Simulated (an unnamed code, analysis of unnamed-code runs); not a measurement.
# Migration in TiO2 (Pbcn): V_Ti hop (3.4 Å), charge 0, part 2 of 3

Wanted: path and barrier of a jump of Ti in TiO2 (Pbcn) at charge 0. The case: V_Ti hop (3.4 Å), in a cell of 96 host atoms with 1 Ti taken out.

unnamed code; plane-wave PAW DFT, PBEsol; nudged elastic band between two relaxed defect structures.

So far: Set-up; Relaxation of the start point, charge 0; Relaxation of the end point, charge 0.

## (4) Nudged elastic band, charge 0

5 movable images are laid between the ends on a pair-potential path, which keeps atoms from colliding in the first guess. Each image feels the true force across the path and a spring force along it. The highest image is set to climb to the top of the path.

This step: plane-wave PAW DFT, PBEsol; nudged elastic band between two relaxed defect structures.

The input, q0.neb/input.yaml:

```yaml
crystal:
  lattice:
    - [9.07556403, 0.0, 0.0]
    - [0.0, 10.98982655, 0.0]
    - [0.0, 0.0, 9.75788854]
  atoms:
    - { symbol: Ti, position: [0.25553266, 0.33396554, 0.38155818] }
    - { symbol: Ti, position: [7.107e-05, 0.40943261, 0.12565969] }
    - { symbol: Ti, position: [0.24530533, 0.16262429, 0.12604352] }
    - { symbol: Ti, position: [-0.00393585, 0.08430552, 0.37794963] }
    - { symbol: O, position: [0.36253392, 0.30909268, 0.04380525] }
    - { symbol: O, position: [0.11234303, 0.44082113, 0.45843549] }
    - { symbol: O, position: [0.38693108, 0.44040962, 0.29091626] }
    - { symbol: O, position: [0.13529374, 0.30642611, 0.20698217] }
    - { symbol: O, position: [0.36388332, 0.18932086, 0.29020988] }
    - { symbol: O, position: [0.11347397, 0.05691763, 0.20875687] }
    - { symbol: O, position: [0.38616406, 0.05970013, 0.04097265] }
    - { symbol: O, position: [0.13242538, 0.18854183, 0.4565044] }
    - { symbol: Ti, position: [0.25038956, 0.33555361, 0.87406992] }
    - { symbol: Ti, position: [-0.00033019, 0.41577858, 0.6246852] }
    - { symbol: Ti, position: [0.25752253, 0.17052256, 0.61918507] }
    - { symbol: Ti, position: [0.00345864, 0.08397887, 0.87160316] }
    - { symbol: O, position: [0.35405869, 0.30173547, 0.53595858] }
    - { symbol: O, position: [0.10904632, 0.43837018, 0.95880329] }
    - { symbol: O, position: [0.37419041, 0.45148479, 0.81772281] }
    - { symbol: O, position: [0.13709599, 0.31209885, 0.70792333] }
    - { symbol: O, position: [0.36324063, 0.19146085, 0.79251419] }
    - { symbol: O, position: [0.11210583, 0.06110877, 0.70701109] }
    - { symbol: O, position: [0.38734747, 0.05864477, 0.54077228] }
    - { symbol: O, position: [0.13513078, 0.18752039, 0.96042903] }
    - { symbol: Ti, position: [0.25064978, 0.83575883, 0.37461782] }
    - { symbol: Ti, position: [-0.0003034, 0.91329446, 0.12518112] }
    - { symbol: Ti, position: [0.25230584, 0.66479457, 0.1293493] }
    - { symbol: Ti, position: [0.00029209, 0.58690902, 0.37328478] }
    - { symbol: O, position: [0.36398968, 0.80997826, 0.04160956] }
    - { symbol: O, position: [0.11278558, 0.93993646, 0.45761973] }
    - { symbol: O, position: [0.38610709, 0.94086189, 0.29072288] }
    - { symbol: O, position: [0.13538846, 0.80871939, 0.2083003] }
    - { symbol: O, position: [0.36189052, 0.69124889, 0.29252296] }
    - { symbol: O, position: [0.11446376, 0.55866521, 0.20805229] }
    - { symbol: O, position: [0.39370024, 0.56303248, 0.04788374] }
    - { symbol: O, position: [0.13158862, 0.69305617, 0.45795283] }
    - { symbol: Ti, position: [0.25163925, 0.83536355, 0.87346139] }
    - { symbol: Ti, position: [-0.00025538, 0.91670804, 0.62459809] }
    - { symbol: Ti, position: [0.24720515, 0.66501084, 0.62628722] }
    - { symbol: Ti, position: [-0.0024649, 0.58545737, 0.87618116] }
    - { symbol: O, position: [0.36215659, 0.81222354, 0.54089734] }
    - { symbol: O, position: [0.11459715, 0.9374248, 0.9592912] }
    - { symbol: O, position: [0.38568227, 0.94166573, 0.79133918] }
    - { symbol: O, position: [0.13531579, 0.81153051, 0.70973407] }
    - { symbol: O, position: [0.36463678, 0.69408269, 0.78952023] }
    - { symbol: O, position: [0.11108071, 0.56054539, 0.70904428] }
    - { symbol: O, position: [0.37565945, 0.56760217, 0.53750624] }
    - { symbol: O, position: [0.13990671, 0.6865257, 0.95876911] }
    - { symbol: Ti, position: [0.74884685, 0.33587966, 0.37647029] }
    - { symbol: Ti, position: [0.50026404, 0.41254204, 0.12399224] }
    - { symbol: Ti, position: [0.75424716, 0.16307683, 0.12286878] }
    - { symbol: Ti, position: [0.5019179, 0.08675003, 0.37303011] }
    - { symbol: O, position: [0.86455045, 0.30675689, 0.04295573] }
    - { symbol: O, position: [0.62480127, 0.45042032, 0.43442016] }
    - { symbol: O, position: [0.88963437, 0.43927755, 0.29164175] }
    - { symbol: O, position: [0.63780717, 0.30997318, 0.20636295] }
    - { symbol: O, position: [0.8645177, 0.18793922, 0.28899356] }
    - { symbol: O, position: [0.61364307, 0.06006722, 0.20876913] }
    - { symbol: O, position: [0.88607887, 0.05703673, 0.0410885] }
    - { symbol: O, position: [0.63650639, 0.19099718, 0.45707301] }
    - { symbol: Ti, position: [0.74477666, 0.33453521, 0.86855648] }
    - { symbol: Ti, position: [0.74193564, 0.17081847, 0.63094257] }
    - { symbol: Ti, position: [0.49841772, 0.08747154, 0.87632025] }
    - { symbol: O, position: [0.86319542, 0.31091654, 0.5422228] }
    - { symbol: O, position: [0.61440639, 0.44097709, 0.95910132] }
    - { symbol: O, position: [0.88752198, 0.44059956, 0.7910047] }
    - { symbol: O, position: [0.64543173, 0.30158035, 0.71383632] }
    - { symbol: O, position: [0.86736156, 0.18843802, 0.79351598] }
    - { symbol: O, position: [0.61252753, 0.05827994, 0.70927171] }
    - { symbol: O, position: [0.88735848, 0.06056589, 0.54238386] }
    - { symbol: O, position: [0.63508279, 0.19019299, 0.95998712] }
    - { symbol: Ti, position: [0.74784818, 0.83521232, 0.37604619] }
    - { symbol: Ti, position: [0.49942813, 0.91407664, 0.12439228] }
    - { symbol: Ti, position: [0.7455064, 0.66541719, 0.11988302] }
    - { symbol: Ti, position: [0.49628201, 0.57961637, 0.38998803] }
    - { symbol: O, position: [0.86437581, 0.80900653, 0.04090207] }
    - { symbol: O, position: [0.6136045, 0.94117065, 0.45847589] }
    - { symbol: O, position: [0.88505575, 0.93774138, 0.29068255] }
    - { symbol: O, position: [0.63555041, 0.81061205, 0.20799618] }
    - { symbol: O, position: [0.85918714, 0.687669, 0.29055758] }
    - { symbol: O, position: [0.60545574, 0.56423048, 0.20185451] }
    - { symbol: O, position: [0.88520089, 0.55917415, 0.04204955] }
    - { symbol: O, position: [0.63455542, 0.69369168, 0.45970491] }
    - { symbol: Ti, position: [0.74906496, 0.83623487, 0.87535235] }
    - { symbol: Ti, position: [0.49951258, 0.91425715, 0.62549863] }
    - { symbol: Ti, position: [0.75049479, 0.664322, 0.62303] }
    - { symbol: Ti, position: [0.50427295, 0.58052554, 0.85875592] }
    - { symbol: O, position: [0.86371369, 0.81154975, 0.54044884] }
    - { symbol: O, position: [0.61376362, 0.9414058, 0.95888919] }
    - { symbol: O, position: [0.88687432, 0.93965888, 0.79163475] }
    - { symbol: O, position: [0.63684002, 0.81181678, 0.70887406] }
    - { symbol: O, position: [0.86610092, 0.69202498, 0.79183616] }
    - { symbol: O, position: [0.62362426, 0.56585434, 0.71148865] }
    - { symbol: O, position: [0.887678, 0.56037625, 0.54045553] }
    - { symbol: O, position: [0.63671308, 0.69200498, 0.95714992] }
basis:
  ecutwfc: 420
  xc_grid: 2
hamiltonian:
  xc: pbesol
kpoints:
  mp_grid: { grid: [1, 1, 1], shift: [0.25, 0.25, 0.25] }
scf:
  occupations: { method: fermi_dirac, width: 0.01 }
  max_iter: 120
output:
  forces: true
neb:
  images: 5
  f_tol: 0.04
  climbing: true
  initial_path: idpp
  max_iterations: 45
  order_check: false
  final_atoms:
    - { symbol: Ti, position: [0.49954928, 0.41467273, 0.62469702] }
    - { symbol: Ti, position: [0.00070914, 0.41397478, 0.12562201] }
[... 3 atom lines left out ...]
    - { symbol: O, position: [0.10472283, 0.44794645, 0.46438786] }
    - { symbol: O, position: [0.39571116, 0.44723101, 0.28665881] }
[... 1 atom line left out ...]
    - { symbol: O, position: [0.37417802, 0.18303216, 0.28878488] }
[... 2 atom lines left out ...]
    - { symbol: O, position: [0.12510553, 0.18394472, 0.46149441] }
[... 2 atom lines left out ...]
    - { symbol: Ti, position: [0.24274623, 0.16817016, 0.60989336] }
[... 1 atom line left out ...]
    - { symbol: O, position: [0.37533186, 0.29789582, 0.57078335] }
[... 2 atom lines left out ...]
    - { symbol: O, position: [0.13548836, 0.30868226, 0.70931348] }
[... 26 atom lines left out ...]
    - { symbol: O, position: [0.3859138, 0.55800416, 0.54264435] }
[... 6 atom lines left out ...]
    - { symbol: O, position: [0.61188028, 0.43770879, 0.45756662] }
[... 5 atom lines left out ...]
    - { symbol: O, position: [0.63709356, 0.18983117, 0.45930687] }
[... 14 atom lines left out ...]
    - { symbol: Ti, position: [0.49180227, 0.57931254, 0.36852604] }
[... 19 atom lines left out ...]
    - { symbol: O, position: [0.63594233, 0.69301471, 0.95915779] }
```

Command:

```console
$ dft run input.yaml --threads 32 --pin off --max-ram 84787MiB --backend cuda --events-out ev --progress --plain --runs-dir out --max-vram 78GiB
```

Output:

```text
[...]
Warning: neb: disabling space-group detection — the band's intermediate images generally break the endpoint symmetry, so the full k-mesh is solved, and no spatial operation symmetrises the density, ex [...]
[...]
Crystal: 95 atoms, lattice volume = 973.241 Å³
Basis set: ecut = 420 eV, 19047 PW (Γ), exchange–correlation on 128×150×144 points (8 copies of the dense FFT grid, shifted against one another)
Bands: 473, of which v1, the nominal top of the filled ones, is band 378 counted from 1 (377 counted from 0)
[...]
k-points: 1
[...]
SCF iter   2: F=—  HF=-112708.091192 eV  |F-HF|=—  |Δ(HF+E_count)|=    1.70e0  Δρ=4.49e-2  dr2=1.87e1  ethr=1.74e-3  ⟨swp⟩=3.0  Hψ=799  notcnv=0  defer=88
[...]
SCF iter  22: F=-112704.761204 eV  HF=-112704.761204 eV  |F-HF|=4.31e-8  |Δ(HF+E_count)|=   2.56e-9  Δρ=1.99e-6  dr2=5.09e-8  ethr=1.32e-11  ⟨swp⟩=3.0  Hψ=1040  notcnv=0
SCF 1 converged in 22 iterations: F = -112704.761204 eV  dr2 = 5.09e-8
[...]
SCF 12 converged in 18 iterations: F = -112703.690113 eV  dr2 = 3.95e-8
[...]
SCF 80 converged in 9 iterations: F = -112702.797038 eV  dr2 = 8.16e-8
[...]
SCF 88 converged in 11 iterations: F = -112702.497052 eV  dr2 = 6.59e-8
[...]
```

Elapsed: 57 s, on 1 × NVIDIA GB200 with 32 threads of Arm Neoverse V2, shared host; peak memory 2.1 GiB; 3.5 min of CPU time.

The path, image by image:

```tsv
image	path (Å)	energy (eV)	Ti1: x, y, z (Å)
0	0.000	0.0000	2.319, 3.670, 3.723
1	0.829	0.9610	2.616, 4.008, 4.105
2	1.659	1.2810	2.924, 4.531, 4.492
3	2.489	1.9640	3.604, 4.551, 4.666
4	3.318	2.2640	4.097, 4.577, 5.017
5	4.092	0.8420	4.346, 4.596, 5.676
6	4.866	-0.0260	4.534, 4.557, 6.096
```

Numbers from this step:

| Quantity | Value |
| --- | --- |
| free energy | -112702.4971 eV |
| smearing term TS | 0.01938 eV |
| barrier forward | 2.264 eV |
| barrier backward | 2.289 eV |
| end less start | -0.02530 eV |
| hop length | 3.365 Å |

Track of the atom that was set to move:

```tsv
image	x (Å)	y (Å)	z (Å)	nearest neighbour	distance (Å)
0	2.319	3.67	3.723	O	1.787
1	2.616	4.008	4.105	O	1.732
2	2.924	4.531	4.492	O	1.78
3	3.604	4.551	4.666	O	1.751
4	4.097	4.577	5.017	O	1.737
5	4.346	4.596	5.676	O	1.735
6	4.534	4.557	6.096	O	1.787
```

The band met its tolerance of 0.04 eV/Å after 19 iterations, with image 4 on top (the start counts as 0). Ti1, which moves farthest between the ends, has 4 O at 1.79 to 2.04 Å nearest at the start and 4 O at 1.74 to 1.97 Å at the top.

## (5) Single point at the start point, PBEsol, denser k-mesh

Three single points on a mesh of more k-points (start, top, end) test the sampling. The start is shown; top and end are run alike.

This step: plane-wave PAW DFT, PBEsol; single point of a defect supercell on a structure of the PBEsol path.

The input, q0.start.mesh/input.yaml:

```yaml
crystal:
  lattice:
    - [9.07556403, 0.0, 0.0]
    - [0.0, 10.98982655, 0.0]
    - [0.0, 0.0, 9.75788854]
  atoms:
    - { symbol: Ti, position: [0.25553266, 0.33396554, 0.38155818] }
    - { symbol: Ti, position: [7.107e-05, 0.40943261, 0.12565969] }
[... 3 atom lines left out ...]
    - { symbol: O, position: [0.11234303, 0.44082113, 0.45843549] }
    - { symbol: O, position: [0.38693108, 0.44040962, 0.29091626] }
[... 1 atom line left out ...]
    - { symbol: O, position: [0.36388332, 0.18932086, 0.29020988] }
[... 2 atom lines left out ...]
    - { symbol: O, position: [0.13242538, 0.18854183, 0.4565044] }
[... 2 atom lines left out ...]
    - { symbol: Ti, position: [0.25752253, 0.17052256, 0.61918507] }
[... 1 atom line left out ...]
    - { symbol: O, position: [0.35405869, 0.30173547, 0.53595858] }
[... 2 atom lines left out ...]
    - { symbol: O, position: [0.13709599, 0.31209885, 0.70792333] }
[... 26 atom lines left out ...]
    - { symbol: O, position: [0.37565945, 0.56760217, 0.53750624] }
[... 6 atom lines left out ...]
    - { symbol: O, position: [0.62480127, 0.45042032, 0.43442016] }
[... 5 atom lines left out ...]
    - { symbol: O, position: [0.63650639, 0.19099718, 0.45707301] }
[... 14 atom lines left out ...]
    - { symbol: Ti, position: [0.49628201, 0.57961637, 0.38998803] }
[... 19 atom lines left out ...]
    - { symbol: O, position: [0.63671308, 0.69200498, 0.95714992] }
basis:
  ecutwfc: 420
  xc_grid: 2
hamiltonian:
  xc: pbesol
kpoints:
  mp_grid: { grid: [2, 2, 2], shift: [0.5, 0.5, 0.5] }
scf:
  occupations: { method: fermi_dirac, width: 0.01 }
  max_iter: 120
output:
  forces: true
  eigenvalues: true
checkpoint:
  write: "../q0.start.mesh.run"
  compress: false
  write_wavefunctions: false
  write_every: 100000
```

Output:

```text
[...]
Crystal: 95 atoms, lattice volume = 973.241 Å³
Basis set: ecut = 420 eV, 19047 PW (Γ), exchange–correlation on 128×150×144 points (8 copies of the dense FFT grid, shifted against one another)
Bands: 473, of which v1, the nominal top of the filled ones, is band 378 counted from 1 (377 counted from 0)
[...]
SCF iter   1: F=—  HF=-112706.389115 eV  |F-HF|=—  |Δ(HF+E_count)|=         —  Δρ=3.09e-2  dr2=1.29e1  ethr=1.77e-3  ⟨swp⟩=4.2  Hψ=6693  notcnv=0  defer=240
[...]
SCF iter   2: F=—  HF=-112707.967990 eV  |F-HF|=—  |Δ(HF+E_count)|=    1.58e0  Δρ=4.33e-2  dr2=1.74e1  ethr=1.71e-3  ⟨swp⟩=2.0  Hψ=3201  notcnv=0  defer=345
[...]
automatic band count: iteration 4 solves 438 bands in place of 473: the levels show a gap, and the empty bands left out lie too high to hold charge; the band table lists the bands solved (type scf.n_e [...]
[...]
SCF iter  21: F=—  HF=-112704.765716 eV  |F-HF|=—  |Δ(HF+E_count)|=   6.78e-9  Δρ=3.90e-6  dr2=1.80e-7  ethr=5.47e-11  ⟨swp⟩=2.0  Hψ=2323  notcnv=0  defer=159
SCF iter  22: F=-112704.765716 eV  HF=-112704.765716 eV  |F-HF|=6.87e-8  |Δ(HF+E_count)|=   3.70e-9  Δρ=2.74e-6  dr2=8.03e-8  ethr=1.32e-11  ⟨swp⟩=9.8  Hψ=6226  notcnv=0
SCF 1 converged in 22 iterations: F = -112704.765716 eV  dr2 = 8.03e-8
[...]
SCF converged after 22 iterations
[...]
```

Run time: 4.4 s. Hardware: 1 × NVIDIA GB200 with 32 threads; peak memory 1.4 GiB.

Reading the cycles: dr2 is the Hartree energy of the density residual (eV), the measure of convergence; HF is the Harris–Foulkes estimate of the energy, which meets the free energy F at convergence.

This step gave:

```yaml
free_energy: -112704.7657 eV
smearing_term_ts: 0.01459 eV
```

## (6) Barrier from single points, PBEsol, denser k-mesh

Analysis of the runs above: barrier from PBEsol single points on the PBEsol path.

It gives:

```
barrier forward  : 2.253 eV
barrier backward : 2.255 eV
end less start   : -0.002742 eV
```

This gives 2.253 eV against the band's 2.264 eV (backward 2.255 against 2.289 eV). This mesh holds only the band's own point and its sign variants, so it tests the average over those and no finer sampling.

## (7) Single point at the start point, r2SCAN

Three single points with a meta-GGA, at its higher cutoff of 500 eV, show what it does to the barrier on the path found. The start is shown; top and end are run alike.

This step: plane-wave PAW DFT, r2SCAN; single point of a defect supercell on a structure of the PBEsol path.

q0.start.r2scan/input.yaml, as its differences from q0.start.mesh/input.yaml of step 5:

```diff
@@ -32,8 +32,8 @@
 basis:
-  ecutwfc: 420
+  ecutwfc: 500
   xc_grid: 2
 hamiltonian:
-  xc: pbesol
+  xc: r2scan
 kpoints:
-  mp_grid: { grid: [2, 2, 2], shift: [0.5, 0.5, 0.5] }
+  mp_grid: { grid: [1, 1, 1], shift: [0.25, 0.25, 0.25] }
 scf:
@@ -45,3 +45,3 @@
 checkpoint:
-  write: "../q0.start.mesh.run"
+  write: "../q0.start.r2scan.run"
   compress: false
```

Output:

```text
[...]
Crystal: 95 atoms, lattice volume = 973.241 Å³
Basis set: ecut = 500 eV, 24715 PW (Γ), exchange–correlation on 144×162×144 points (8 copies of the dense FFT grid, shifted against one another)
Bands: 473, of which v1, the nominal top of the filled ones, is band 378 counted from 1 (377 counted from 0)
[...]
k-points: 1
[...]
SCF iter   2: F=—  HF=-114166.450069 eV  |F-HF|=—  |Δ(HF+E_count)|=    6.57e0  Δρ=5.94e-2  dr2=3.79e1  dr2_τ=2.88e0  ethr=1.77e-3  ⟨swp⟩=3.0  Hψ=940  notcnv=0  defer=85  recentre
[...]
SCF iter  19: F=—  HF=-114160.033973 eV  |F-HF|=—  |Δ(HF+E_count)|=   5.11e-9  Δρ=4.60e-6  dr2=2.42e-7  dr2_τ=7.04e-9  ethr=6.80e-11  ⟨swp⟩=3.0  Hψ=588  notcnv=0  defer=42
SCF iter  20: F=—  HF=-114160.033973 eV  |F-HF|=—  |Δ(HF+E_count)|=   9.33e-9  Δρ=3.69e-6  dr2=1.61e-7  dr2_τ=4.55e-9  ethr=3.20e-11  ⟨swp⟩=2.0  Hψ=570  notcnv=0  defer=42
[...]
SCF 1 converged in 21 iterations: F = -114160.033973 eV  dr2 = 8.93e-8
[...]
SCF converged after 21 iterations
[...]
--- Band table (eV) ---
[...]
```

The job ended after 3.9 s (1 × NVIDIA GB200 with 32 threads; peak memory 1.5 GiB).

Numbers from this step:

```
free energy      : -114160.0340 eV
smearing term TS : 0.01916 eV
```

## (8) Barrier from single points, r2SCAN

Analysis of the runs above: barrier from r2SCAN single points on the PBEsol path.

It gives:

| Item | Value |
| --- | --- |
| barrier forward | 2.424 eV |
| barrier backward | 2.461 eV |
| end less start | -0.03751 eV |

This gives 2.424 eV against the band's 2.264 eV.

(Continued in part 3 of 3.)

[Logs are printed without paths, hosts, clocks, repeated set-up lines and the standing remarks that a program may print on its own settings, such as how far it seeks lower states.]

[Hosts, paths, dates, database ids (printed as entryN), source tags and the programs' standing remarks are cut or masked in the printed files.]
